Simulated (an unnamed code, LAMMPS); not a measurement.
# Molecular dynamics of amorphous polyethylene (as short chains C12H26) at 300 K (76 atoms)

Wanted: a short trajectory of amorphous polyethylene (as short chains C12H26) at 300 K (76 atoms) with its pair distributions.

Main program and level: unnamed code; Kohn-Sham DFT, PBE+D4, PAW (set soft_2), plane waves.

## 1. The starting structure

The cell holds 76 atoms: 24 C and 52 H. Its edges and angles: a = 8.883 Å, b = 8.883 Å, c = 8.883 Å, α = 90.0°, β = 90.0°, γ = 90.0°. 2 polyethylene chains of 5 units with methyl end groups placed at random, at 0.807 g/cm³; overlaps pushed apart, then 20 ps at 800 K with MMFF94 bonds, angles, torsions, charges and radii (Halgren, J. Comput. Chem. 17, 490 (1996)) in harmonic and 12-6 forms. Snapshot after 30 ps at 300 K and fixed volume.

Before any run, some limits are plain. The network of contacts between molecules at the start is that of the classical potential that made the cell. The density was typed from a rule of thumb and may lie off the real one at this temperature. Sampling is at Γ alone, for a cell whose shortest periodic width is 9 Å.

## 2. The classical run that made the cell

A classical potential supplies the starting structure, since it reaches far longer times than DFT.

This step: classical MD, MMFF94 bonds, angles, torsions, charges and radii (Halgren, J. Comput. Chem. 17, 490 (1996)) in harmonic and 12-6 forms; charges of ions scaled by 0.8 (LAMMPS 22 Jul 2025 - Update 4).

Input file in.lmp:

```
# amorphous polyethylene
units real
atom_style full
boundary p p p
bond_style harmonic
angle_style harmonic
dihedral_style opls
improper_style harmonic
special_bonds lj 0 0 0.5 coul 0 0 0.75
read_data data.lmp
neigh_modify delay 0 every 1 check yes one 4000
comm_modify cutoff 12.0
timestep 0.5
thermo_style custom step time temp pe press density
thermo_modify norm yes
# push overlapping molecules apart
pair_style soft 2.6
pair_coeff * * 0.0
variable a equal ramp(1,60)
fix ad all adapt 1 pair soft a * * v_a
velocity all create 800 145415 mom yes dist gaussian
fix lim all nve/limit 0.03
fix lan all langevin 800 800 50 145416 zero yes
thermo 1000
run 3000 post no
unfix ad
pair_style lj/cut 8.0
pair_modify mix arithmetic tail yes
pair_coeff 1 1 0.0678 3.3680   # C
pair_coeff 2 2 0.0216 2.5400   # H
thermo 100
minimize 1e-5 1e-3 300 3000
reset_timestep 0
velocity all create 800 145417 mom yes dist gaussian
# [... 13 lines left out ...]
compute msd all msd com yes
thermo 7500
fix md all nvt temp 300 300 100
run 30000 post no
print "== T300: mean square displacement over the hold $(c_msd[4]:%.2f) A^2"
unfix md
uncompute msd
write_dump all custom T300.dump id type xs ys zs modify sort id
```

Command:

```sh
$ lmp -in in.lmp -log none -nocite
```

Numbers of over 12 decimals in the logs are rounded to 6 here.

Output:

```text
LAMMPS (22 Jul 2025 - Update 4)
Reading data file ...
  orthogonal box = (0 0 0) to (8.88329 8.88329 8.88329)
  76 atoms
  orthogonal box = (0 0 0) to (8.88329 8.88329 8.88329)
  74 bonds
  144 angles
  198 dihedrals
WARNING: Bond/angle/dihedral extent > half of periodic box length
   Step          Time           Temp          PotEng         Press         Density
         0   0              800           -0.029027438   -2365.1297      0.80700119
      1000   500            640.65823      2.2309179      30470.398      0.80700119
      2000   1000           589.82345      2.2316742      55133.193      0.80700119
      3000   1500           562.73748      2.5575587      63462.451      0.80700119
WARNING: Bond/angle/dihedral extent > half of periodic box length
WARNING: Bond/angle/dihedral extent > half of periodic box length
[... 29 lines left out ...]
WARNING: Bond/angle/dihedral extent > half of periodic box length
   Step          Time           Temp          PotEng         Press         Density
[... 4 lines left out ...]
WARNING: Bond/angle/dihedral extent > half of periodic box length
WARNING: Bond/angle/dihedral extent > half of periodic box length
   Step          Time           Temp          PotEng         Press         Density
[... 2 lines left out ...]
     52500   51500          303.24481      0.078805115    3546.5866      0.80700119
     60000   59000          306.60574      0.22664462     5349.1958      0.80700119
     67500   66500          303.27496      0.020140327   -1338.5306      0.80700119
     72000   71000          314.28738      0.072394795   -1970.0554      0.80700119
WARNING: Bond/angle/dihedral extent > half of periodic box length
== T300: mean square displacement over the hold 12.14 A^2
```

The input also reads data.lmp (atoms, bonds and types; not printed here).

## 3. Dynamics at 300 K

Without a thermostat the total energy must stay constant, which tests forces and time step. The time step is 0.5 fs, short enough for the stretching of bonds to hydrogen.

Input file input.yaml:

```yaml
crystal:
  lattice:
    - [8.88329, 0.0, 0.0]
    - [0.0, 8.88329, 0.0]
    - [0.0, 0.0, 8.88329]
  atoms:
    - { symbol: C, position: [0.69158, 0.8425, 0.63994] }
    - { symbol: C, position: [0.6531, 0.98961, 0.70732] }
    - { symbol: C, position: [0.58855, 0.96743, 0.86448] }
    - { symbol: C, position: [0.56505, 0.11655, 0.9499] }
    - { symbol: C, position: [0.50501, 0.08729, 0.10924] }
    - { symbol: C, position: [0.47267, 0.22784, 0.19309] }
    - { symbol: C, position: [0.61138, 0.3288, 0.22127] }
    - { symbol: C, position: [0.59726, 0.41838, 0.36604] }
    - { symbol: C, position: [0.70736, 0.36626, 0.48766] }
    - { symbol: C, position: [0.86984, 0.40218, 0.4545] }
    - { symbol: C, position: [0.97886, 0.32338, 0.54996] }
    - { symbol: C, position: [0.9416, 0.35407, 0.70924] }
    - { symbol: H, position: [0.59251, 0.76811, 0.64694] }
    - { symbol: H, position: [0.78556, 0.78091, 0.70152] }
    - { symbol: H, position: [0.7187, 0.8518, 0.51686] }
    - { symbol: H, position: [0.75138, 0.06237, 0.71061] }
    - { symbol: H, position: [0.57281, 0.05105, 0.63465] }
    - { symbol: H, position: [0.48869, 0.90284, 0.85034] }
    - { symbol: H, position: [0.66219, 0.89498, 0.93352] }
    - { symbol: H, position: [0.66627, 0.17612, 0.9512] }
    - { symbol: H, position: [0.49342, 0.18426, 0.88527] }
    - { symbol: H, position: [0.40273, 0.01688, 0.11089] }
    - { symbol: H, position: [0.58712, 0.02406, 0.17047] }
    - { symbol: H, position: [0.42429, 0.18491, 0.30579] }
    - { symbol: H, position: [0.38463, 0.30595, 0.1491] }
    - { symbol: H, position: [0.64003, 0.39939, 0.12427] }
    - { symbol: H, position: [0.70428, 0.25767, 0.23267] }
    - { symbol: H, position: [0.62231, 0.54019, 0.36167] }
    - { symbol: H, position: [0.47618, 0.41106, 0.40482] }
    - { symbol: H, position: [0.70098, 0.24283, 0.49851] }
    - { symbol: H, position: [0.67567, 0.4097, 0.60097] }
    - { symbol: H, position: [0.8872, 0.52513, 0.46525] }
    - { symbol: H, position: [0.90498, 0.38839, 0.33566] }
    - { symbol: H, position: [0.97457, 0.20502, 0.50912] }
    - { symbol: H, position: [0.09118, 0.36594, 0.5188] }
    - { symbol: H, position: [0.03791, 0.30852, 0.77051] }
    - { symbol: H, position: [0.92973, 0.46702, 0.73383] }
    - { symbol: H, position: [0.84177, 0.29769, 0.74703] }
    - { symbol: C, position: [0.38987, 0.45664, 0.78248] }
    - { symbol: C, position: [0.27973, 0.49462, 0.90539] }
    - { symbol: C, position: [0.33686, 0.59551, 0.02669] }
    - { symbol: C, position: [0.19594, 0.6172, 0.13752] }
    - { symbol: C, position: [0.25596, 0.69904, 0.26865] }
    - { symbol: C, position: [0.13089, 0.74175, 0.37034] }
    - { symbol: C, position: [0.20454, 0.83748, 0.49281] }
    - { symbol: C, position: [0.08937, 0.8526, 0.61576] }
    - { symbol: C, position: [0.15228, 0.91832, 0.76159] }
    - { symbol: C, position: [0.03002, 0.95911, 0.88267] }
    - { symbol: C, position: [0.09484, 0.01783, 0.03384] }
    - { symbol: C, position: [0.97598, 0.06279, 0.14537] }
    - { symbol: H, position: [0.50767, 0.43877, 0.82865] }
    - { symbol: H, position: [0.41363, 0.54815, 0.69939] }
    - { symbol: H, position: [0.34694, 0.35788, 0.71703] }
    - { symbol: H, position: [0.24033, 0.37893, 0.94474] }
    - { symbol: H, position: [0.17294, 0.53681, 0.85873] }
    - { symbol: H, position: [0.43355, 0.55679, 0.09204] }
    - { symbol: H, position: [0.37799, 0.69392, 0.9735] }
    - { symbol: H, position: [0.10446, 0.66767, 0.06608] }
    - { symbol: H, position: [0.14508, 0.50901, 0.17155] }
    - { symbol: H, position: [0.31297, 0.79827, 0.22525] }
    - { symbol: H, position: [0.34223, 0.62367, 0.31601] }
    - { symbol: H, position: [0.04916, 0.80738, 0.31004] }
    - { symbol: H, position: [0.08708, 0.64355, 0.43092] }
    - { symbol: H, position: [0.30594, 0.77869, 0.53737] }
    - { symbol: H, position: [0.24478, 0.94181, 0.44764] }
    - { symbol: H, position: [0.99437, 0.92504, 0.57218] }
    - { symbol: H, position: [0.04, 0.73931, 0.64663] }
    - { symbol: H, position: [0.22312, 0.83374, 0.80609] }
    - { symbol: H, position: [0.22223, 0.00845, 0.72277] }
    - { symbol: H, position: [0.95282, 0.05258, 0.83761] }
    - { symbol: H, position: [0.96308, 0.86044, 0.90357] }
    - { symbol: H, position: [0.16394, 0.93754, 0.09058] }
    - { symbol: H, position: [0.18247, 0.11403, 0.02298] }
    - { symbol: H, position: [0.88663, 0.11549, 0.07251] }
    - { symbol: H, position: [0.01838, 0.12518, 0.24088] }
    - { symbol: H, position: [0.92292, 0.96921, 0.19309] }
kpoints:
  mp_grid: { grid: [1, 1, 1] }
hamiltonian:
  xc: pbe
  dispersion: d4
scf:
  occupations: { method: gaussian, width: 0.05 }
output:
  forces: true
md:
  timestep: 0.5
  n_steps: 200
  ensemble: nve
  temperature: 300
  initial_velocities: maxwell_boltzmann
  seed: 5784
```

Command:

```sh
$ dft run input.yaml --threads 4 --pin off --max-ram 8192MiB --backend cpu --events-out ev --progress --plain --runs-dir out
```

Output:

```text
Warning: md: disabling space-group detection — thermal motion breaks the input geometry's symmetry, so no spatial operation reduces the k-mesh or symmetrises the density; time reversal is kept, so that k and −k are solved as one point where they differ and the mesh holds both, and exact exchange and, on two spinor components, a DFT+U term hold to it where the run has them: [...]
Engine: dft, x86_64-unknown-linux-gnu
Pseudopotentials: kind: paw
Pseudopotential: C, paw, valence charge 4, recommended cutoff 420 eV (normal), C.paw
Pseudopotential: H, paw, valence charge 1, recommended cutoff 420 eV (normal), H.paw
[... 5 lines on functional and potentials left out ...]
Crystal: 76 atoms, lattice volume = 701.006 Å³
Basis set: ecut = 420 eV, 13613 PW (Γ), exchange–correlation on 120×120×120 points (8 copies of the dense FFT grid, shifted against one another)
Bands: 150, of which v1, the nominal top of the filled ones, is band 74 counted from 1 (73 counted from 0)
Symmetry: 1 space group operations
k-points: 1
[... 5 lines on functional and potentials left out ...]
Initial density: superposition of atomic densities (neutral atoms: chi_scale 0, normalization atom), corrected by the library's trained network
Initial wavefunctions: pseudopotential atomic-orbital guess
Functional: x = pbe(κ = 0.804, μ = 0.219515), c = pbe(β = 0.066725)
SCF iter   1: F=—  HF=-6861.735066 eV  |F-HF|=—  |Δ(HF+E_count)|=         —  Δρ=3.45e-3  dr2=1.17e-1  ethr=1.77e-3  ⟨swp⟩=6.0  Hψ=711  notcnv=0  defer=26
preconditioner: auto → Resta (q_TF=auto, 2.105 Å⁻¹)  ε∞=2.2  [insulator: Δε(μ)=5.388 eV  Ē_g=15.530 eV  σ=0.050 eV  W_gap=1.00  n_scr=92 (ndim 8)  ℏωp=17.1 eV  f_vac=0.213  D(μ)=0.00/eV (n_scr^D=0)  ε∞_Penn≈2.2]
SCF iter   2: F=—  HF=-6861.740374 eV  |F-HF|=—  |Δ(HF+E_count)|=   5.31e-3  Δρ=1.73e-3  dr2=2.99e-2  ethr=7.89e-5  ⟨swp⟩=3.0  Hψ=253  notcnv=0  defer=69
SCF iter   3: F=—  HF=-6861.752684 eV  |F-HF|=—  |Δ(HF+E_count)|=   1.23e-2  Δρ=4.78e-4  dr2=2.80e-3  ethr=2.02e-5  ⟨swp⟩=2.0  Hψ=139  notcnv=0  defer=69
SCF iter   4: F=—  HF=-6861.753638 eV  |F-HF|=—  |Δ(HF+E_count)|=   9.54e-4  Δρ=1.67e-4  dr2=2.67e-4  ethr=1.89e-6  ⟨swp⟩=2.0  Hψ=160  notcnv=0  defer=69
SCF iter   5: F=—  HF=-6861.753688 eV  |F-HF|=—  |Δ(HF+E_count)|=   4.96e-5  Δρ=6.35e-5  dr2=3.66e-5  ethr=1.81e-7  ⟨swp⟩=2.0  Hψ=156  notcnv=0  defer=69
SCF iter   6: F=—  HF=-6861.753597 eV  |F-HF|=—  |Δ(HF+E_count)|=   9.11e-5  Δρ=1.76e-5  dr2=2.35e-6  ethr=2.47e-8  ⟨swp⟩=2.0  Hψ=221  notcnv=0  defer=69
SCF iter   7: F=—  HF=-6861.753596 eV  |F-HF|=—  |Δ(HF+E_count)|=   1.06e-6  Δρ=4.71e-6  dr2=2.13e-7  ethr=1.59e-9  ⟨swp⟩=2.0  Hψ=152  notcnv=0  defer=69
SCF iter   8: F=-6861.753595 eV  HF=-6861.753595 eV  |F-HF|=2.56e-8  |Δ(HF+E_count)|=   1.06e-7  Δρ=1.84e-6  dr2=3.05e-8  ethr=5.14e-11  ⟨swp⟩=5.0  Hψ=359  notcnv=0
SCF 1 converged in 8 iterations: F = -6861.753595 eV  dr2 = 3.05e-8
  greatest PAW one-centre occupation: 0.670 electrons in one spin orbital (limit 2), on the C atom at site 11 (counted from 0), in its partial waves of l = 0
md step     0: t =     0.00 fs  T =   300.0 K  F+E_penalty+E_count = -6861.75359539 eV  E_kin = 2.908350 eV  conserved = -6858.84524541 eV  (8 SCF iters)
[... from here on, the SCF cycles and remarks between the steps are left out ...]
md step     1: t =     0.50 fs  T =   296.8 K  F+E_penalty+E_count = -6861.72266194 eV  E_kin = 2.877180 eV  conserved = -6858.84548178 eV  (7 SCF iters, 3 dispersion substeps)
md step     2: t =     1.00 fs  T =   291.4 K  F+E_penalty+E_count = -6861.66990342 eV  E_kin = 2.824706 eV  conserved = -6858.84519719 eV  (7 SCF iters, 3 dispersion substeps)
md step     3: t =     1.50 fs  T =   284.2 K  F+E_penalty+E_count = -6861.59941558 eV  E_kin = 2.755164 eV  conserved = -6858.84425137 eV  (7 SCF iters, 3 dispersion substeps)
md step     4: t =     2.00 fs  T =   276.6 K  F+E_penalty+E_count = -6861.52474268 eV  E_kin = 2.681770 eV  conserved = -6858.84297232 eV  (7 SCF iters, 3 dispersion substeps)
md step     5: t =     2.50 fs  T =   270.5 K  F+E_penalty+E_count = -6861.46394774 eV  E_kin = 2.621977 eV  conserved = -6858.84197041 eV  (4 SCF iters, 3 dispersion substeps)
md step     6: t =     3.00 fs  T =   267.1 K  F+E_penalty+E_count = -6861.43079494 eV  E_kin = 2.589224 eV  conserved = -6858.84157081 eV  (4 SCF iters, 3 dispersion substeps)
md step     7: t =     3.50 fs  T =   267.0 K  F+E_penalty+E_count = -6861.42990887 eV  E_kin = 2.588300 eV  conserved = -6858.84160864 eV  (3 SCF iters, 3 dispersion substeps)
md step     8: t =     4.00 fs  T =   270.0 K  F+E_penalty+E_count = -6861.45892718 eV  E_kin = 2.617145 eV  conserved = -6858.84178212 eV  (3 SCF iters, 3 dispersion substeps)
md step     9: t =     4.50 fs  T =   275.5 K  F+E_penalty+E_count = -6861.51288032 eV  E_kin = 2.670861 eV  conserved = -6858.84201962 eV  (4 SCF iters, 3 dispersion substeps)
md step    10: t =     5.00 fs  T =   283.0 K  F+E_penalty+E_count = -6861.58560763 eV  E_kin = 2.743142 eV  conserved = -6858.84246537 eV  (7 SCF iters, 3 dispersion substeps)
md step    11: t =     5.50 fs  T =   291.4 K  F+E_penalty+E_count = -6861.66810288 eV  E_kin = 2.824855 eV  conserved = -6858.84324749 eV  (4 SCF iters, 3 dispersion substeps)
md step    12: t =     6.00 fs  T =   299.4 K  F+E_penalty+E_count = -6861.74713254 eV  E_kin = 2.902861 eV  conserved = -6858.84427171 eV  (3 SCF iters, 3 dispersion substeps)
md step    13: t =     6.50 fs  T =   305.5 K  F+E_penalty+E_count = -6861.80701795 eV  E_kin = 2.961843 eV  conserved = -6858.84517519 eV  (3 SCF iters, 3 dispersion substeps)
md step    14: t =     7.00 fs  T =   308.4 K  F+E_penalty+E_count = -6861.83515257 eV  E_kin = 2.989689 eV  conserved = -6858.84546380 eV  (3 SCF iters, 3 dispersion substeps)
md step    15: t =     7.50 fs  T =   307.8 K  F+E_penalty+E_count = -6861.82922168 eV  E_kin = 2.984426 eV  conserved = -6858.84479525 eV  (4 SCF iters, 3 dispersion substeps)
md step    16: t =     8.00 fs  T =   305.2 K  F+E_penalty+E_count = -6861.80183632 eV  E_kin = 2.958514 eV  conserved = -6858.84332219 eV  (4 SCF iters, 3 dispersion substeps)
md step    17: t =     8.50 fs  T =   302.8 K  F+E_penalty+E_count = -6861.77757780 eV  E_kin = 2.935755 eV  conserved = -6858.84182294 eV  (3 SCF iters, 3 dispersion substeps)
md step    18: t =     9.00 fs  T =   303.2 K  F+E_penalty+E_count = -6861.78106392 eV  E_kin = 2.939800 eV  conserved = -6858.84126404 eV  (3 SCF iters, 3 dispersion substeps)
md step    19: t =     9.50 fs  T =   307.5 K  F+E_penalty+E_count = -6861.82271213 eV  E_kin = 2.980717 eV  conserved = -6858.84199481 eV  (4 SCF iters, 3 dispersion substeps)
md step    20: t =    10.00 fs  T =   314.6 K  F+E_penalty+E_count = -6861.89346663 eV  E_kin = 3.049996 eV  conserved = -6858.84347043 eV  (7 SCF iters, 3 dispersion substeps)
md step    21: t =    10.50 fs  T =   322.6 K  F+E_penalty+E_count = -6861.97233521 eV  E_kin = 3.127465 eV  conserved = -6858.84486992 eV  (4 SCF iters, 3 dispersion substeps)
md step    22: t =    11.00 fs  T =   329.3 K  F+E_penalty+E_count = -6862.03822790 eV  E_kin = 3.192413 eV  conserved = -6858.84581479 eV  (3 SCF iters, 3 dispersion substeps)
md step    23: t =    11.50 fs  T =   333.2 K  F+E_penalty+E_count = -6862.07619545 eV  E_kin = 3.229844 eV  conserved = -6858.84635113 eV  (4 SCF iters, 3 dispersion substeps)
md step    24: t =    12.00 fs  T =   333.3 K  F+E_penalty+E_count = -6862.07770489 eV  E_kin = 3.231232 eV  conserved = -6858.84647252 eV  (4 SCF iters, 3 dispersion substeps)
[...]
md step   193: t =    96.50 fs  T =   277.2 K  F+E_penalty+E_count = -6861.53032027 eV  E_kin = 2.686965 eV  conserved = -6858.84335494 eV  (4 SCF iters, 3 dispersion substeps)
md step   194: t =    97.00 fs  T =   282.1 K  F+E_penalty+E_count = -6861.57929821 eV  E_kin = 2.735211 eV  conserved = -6858.84408740 eV  (4 SCF iters, 3 dispersion substeps)
md step   195: t =    97.50 fs  T =   285.9 K  F+E_penalty+E_count = -6861.61601877 eV  E_kin = 2.771879 eV  conserved = -6858.84414014 eV  (3 SCF iters, 3 dispersion substeps)
md step   196: t =    98.00 fs  T =   288.5 K  F+E_penalty+E_count = -6861.64018292 eV  E_kin = 2.796579 eV  conserved = -6858.84360414 eV  (3 SCF iters, 3 dispersion substeps)
md step   197: t =    98.50 fs  T =   290.7 K  F+E_penalty+E_count = -6861.66077046 eV  E_kin = 2.817868 eV  conserved = -6858.84290224 eV  (4 SCF iters, 3 dispersion substeps)
md step   198: t =    99.00 fs  T =   293.7 K  F+E_penalty+E_count = -6861.68962503 eV  E_kin = 2.847094 eV  conserved = -6858.84253134 eV  (4 SCF iters, 3 dispersion substeps)
md step   199: t =    99.50 fs  T =   298.2 K  F+E_penalty+E_count = -6861.73400680 eV  E_kin = 2.891299 eV  conserved = -6858.84270804 eV  (3 SCF iters, 3 dispersion substeps)
md step   200: t =   100.00 fs  T =   304.3 K  F+E_penalty+E_count = -6861.79327688 eV  E_kin = 2.950066 eV  conserved = -6858.84321100 eV  (7 SCF iters, 3 dispersion substeps)
SCF converged after 7 iterations
Free energy (F): -6861.793277 eV
Harris-Foulkes:  -6861.793277 eV  (|F-HF|=9.35e-9)
Internal energy: -6861.793277 eV  (E = F + TS)
E sigma→0 (E₀):  -6861.793277 eV
Fermi energy:    0.736054 eV
--- Per-component energies (eV) ---
  E_band       = -1043.718475
  E_kinetic    = 2910.115107
  E_local      = -8328.565791  (includes V_loc(G=0)·N_el)
  E_nonlocal   = 732.440506
  E_hartree    = 2940.437434
  E_xc         = -1627.771698
  E_vxc        = -2039.297805  (∫ρ·V_xc dr)
  E_paw        = -2413.104710  (= ΣΔE_a)
  E_vpaw       = -199.209164  (= ΣTr[D̂ρ^β])
  E_aug_tail   = -0.071424  (compensation charges beyond the density's cutoff)
  E_ewald      = -1072.082010
  E_disp       = -3.190690  (pairwise vdW)
  E_smearing   = -0.000000  (= −TS)
  E_closure    = -0.000000  (closes the sum)
  Σ components = -6861.793277   (vs F -6861.793277, Δ=0.00e0)
--- Forces (eV/Å), atoms counted from 1 ---
  atom   1  C      1.43308509    -1.64898078     0.07645045
  atom   2  C     -0.22385566     1.33811375    -0.14160170
  atom   3  C      0.42409127    -1.08363527     0.78552396
  atom   4  C      0.39928097    -0.15530847    -0.89287041
  atom   5  C     -1.17896857    -0.62038868    -0.03153949
  atom   6  C      1.16483136     0.99372846     0.69461770
  atom   7  C     -1.87784790     0.05172428     0.68533664
  atom   8  C     -1.75748124    -1.46490727     0.49595015
  atom   9  C     -1.07747724    -0.36398210     0.43916788
  atom  10  C     -1.19189394    -3.42543608     1.04477315
  atom  11  C     -1.09410061     1.82391453    -0.20981337
  atom  12  C     -0.37788899    -1.53946613    -1.53142483
  atom  13  H      0.04864967    -0.00098662     0.27752488
  atom  14  H     -0.95194737     0.25913201    -1.34705521
[...]
atom  75  H     -0.50432257    -0.09392565    -0.60050975
  atom  76  H     -0.63100912    -1.46994306     0.90042764
  max |Σ_I F_I| component: 1.28e-4 eV/Å
--- MD trajectory: 200 steps, t = 0.0 → 100.0 fs ---
  final state: T = 304.3 K   F+E_penalty+E_count = -6861.79327688 eV   E_kin = 2.950066 eV
  conserved energy: peak-to-peak 7.189e-3 eV (9.460e-5 eV/atom) over 100.0 fs
```

Wall time 4.6 min (4 threads of AMD EPYC 9R45, shared host); peak memory 0.73 GiB; 17 min of CPU time.

Reading the cycles: dr2 is the Hartree energy of the density residual (eV), the measure of convergence; HF is the Harris–Foulkes estimate of the energy, which meets the free energy F at convergence.

The program notes that it switched symmetry off.

[end of part 1 of 3]

[Logs are printed without paths, hosts, clocks, repeated set-up lines and the standing remarks that a program may print on its own settings, such as how far it seeks lower states.]

[Hosts, paths, dates, database ids (printed as entryN), source tags and the programs' standing remarks are cut or masked in the printed files.]

[The MMFF94 radii named for the starting cell were scaled by 0.96; in molecules described by MMFF94, hydrogen bound to N, O or S took a small fixed 12-6 site in their place.]
